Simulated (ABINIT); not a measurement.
Planning a run of ABINIT 10.8.3 on BeSe (F-43m). The input:

```
acell 3*1.0 Angstrom
rprim 
  -0.000000000000 2.535000000000 2.535000000000
  2.535000000000 0.000000000000 2.535000000000
  2.535000000000 2.535000000000 -0.000000000000
ntypat 2
znucl 4 34
natom 2
typat 1 2
xred 
  0.000000000000 0.000000000000 0.000000000000
  0.250000000000 0.250000000000 0.250000000000
pp_dirpath "pseudos"
pseudos "Be.upf, Se.upf"
ecut 49
nspinor 2
ngkpt 6 6 6
nshiftk 1
shiftk 0 0 0
kptopt 1
chksymbreak 0
nband 38
occopt 1
tolvrs 1e-10
nstep 60
prtwf 0
optforces 0
optstress 0
indata_prefix "in"
outdata_prefix "out"
tmpdata_prefix "tmp"
```

The database entry behind the starting cell differs from later determinations by our own check (about 1.3 % short), so it need not match the best structure at ambient conditions.

```sh
OMP_NUM_THREADS=1 mpirun -n 4 abinit run.abi > log
```

**Question.** How long will it take on 4 MPI ranks of Arm Neoverse V1, shared host, and how much memory?

It took 57 s; on shared hardware allow 29 s to 1.9 min. Peak host memory was 0.38 GiB.

[Paths, hosts, dates, memory and timing lines, banners, echoed tables and standing remarks are left out of the program output.]

[Logs are printed without paths, hosts, clocks, repeated set-up lines and the standing remarks that a program may print on its own settings, such as how far it seeks lower states.]

[Runs of the session that timed out or met a known fault of the program may be left out.]

[Hosts, paths, dates, database ids (printed as entryN), source tags and the programs' standing remarks are cut or masked in the printed files.]

[G0W0 gaps are taken among the corrected bands and points alone; a level outside them can change the order at an edge.]

[Where the unnamed code stands beside ABINIT at settings called matched, ABINIT's density can come from a denser mesh and the files from another edition; pairs whose starting gaps differed by over 0.03 eV were left out, so agreement reads better than it is.]
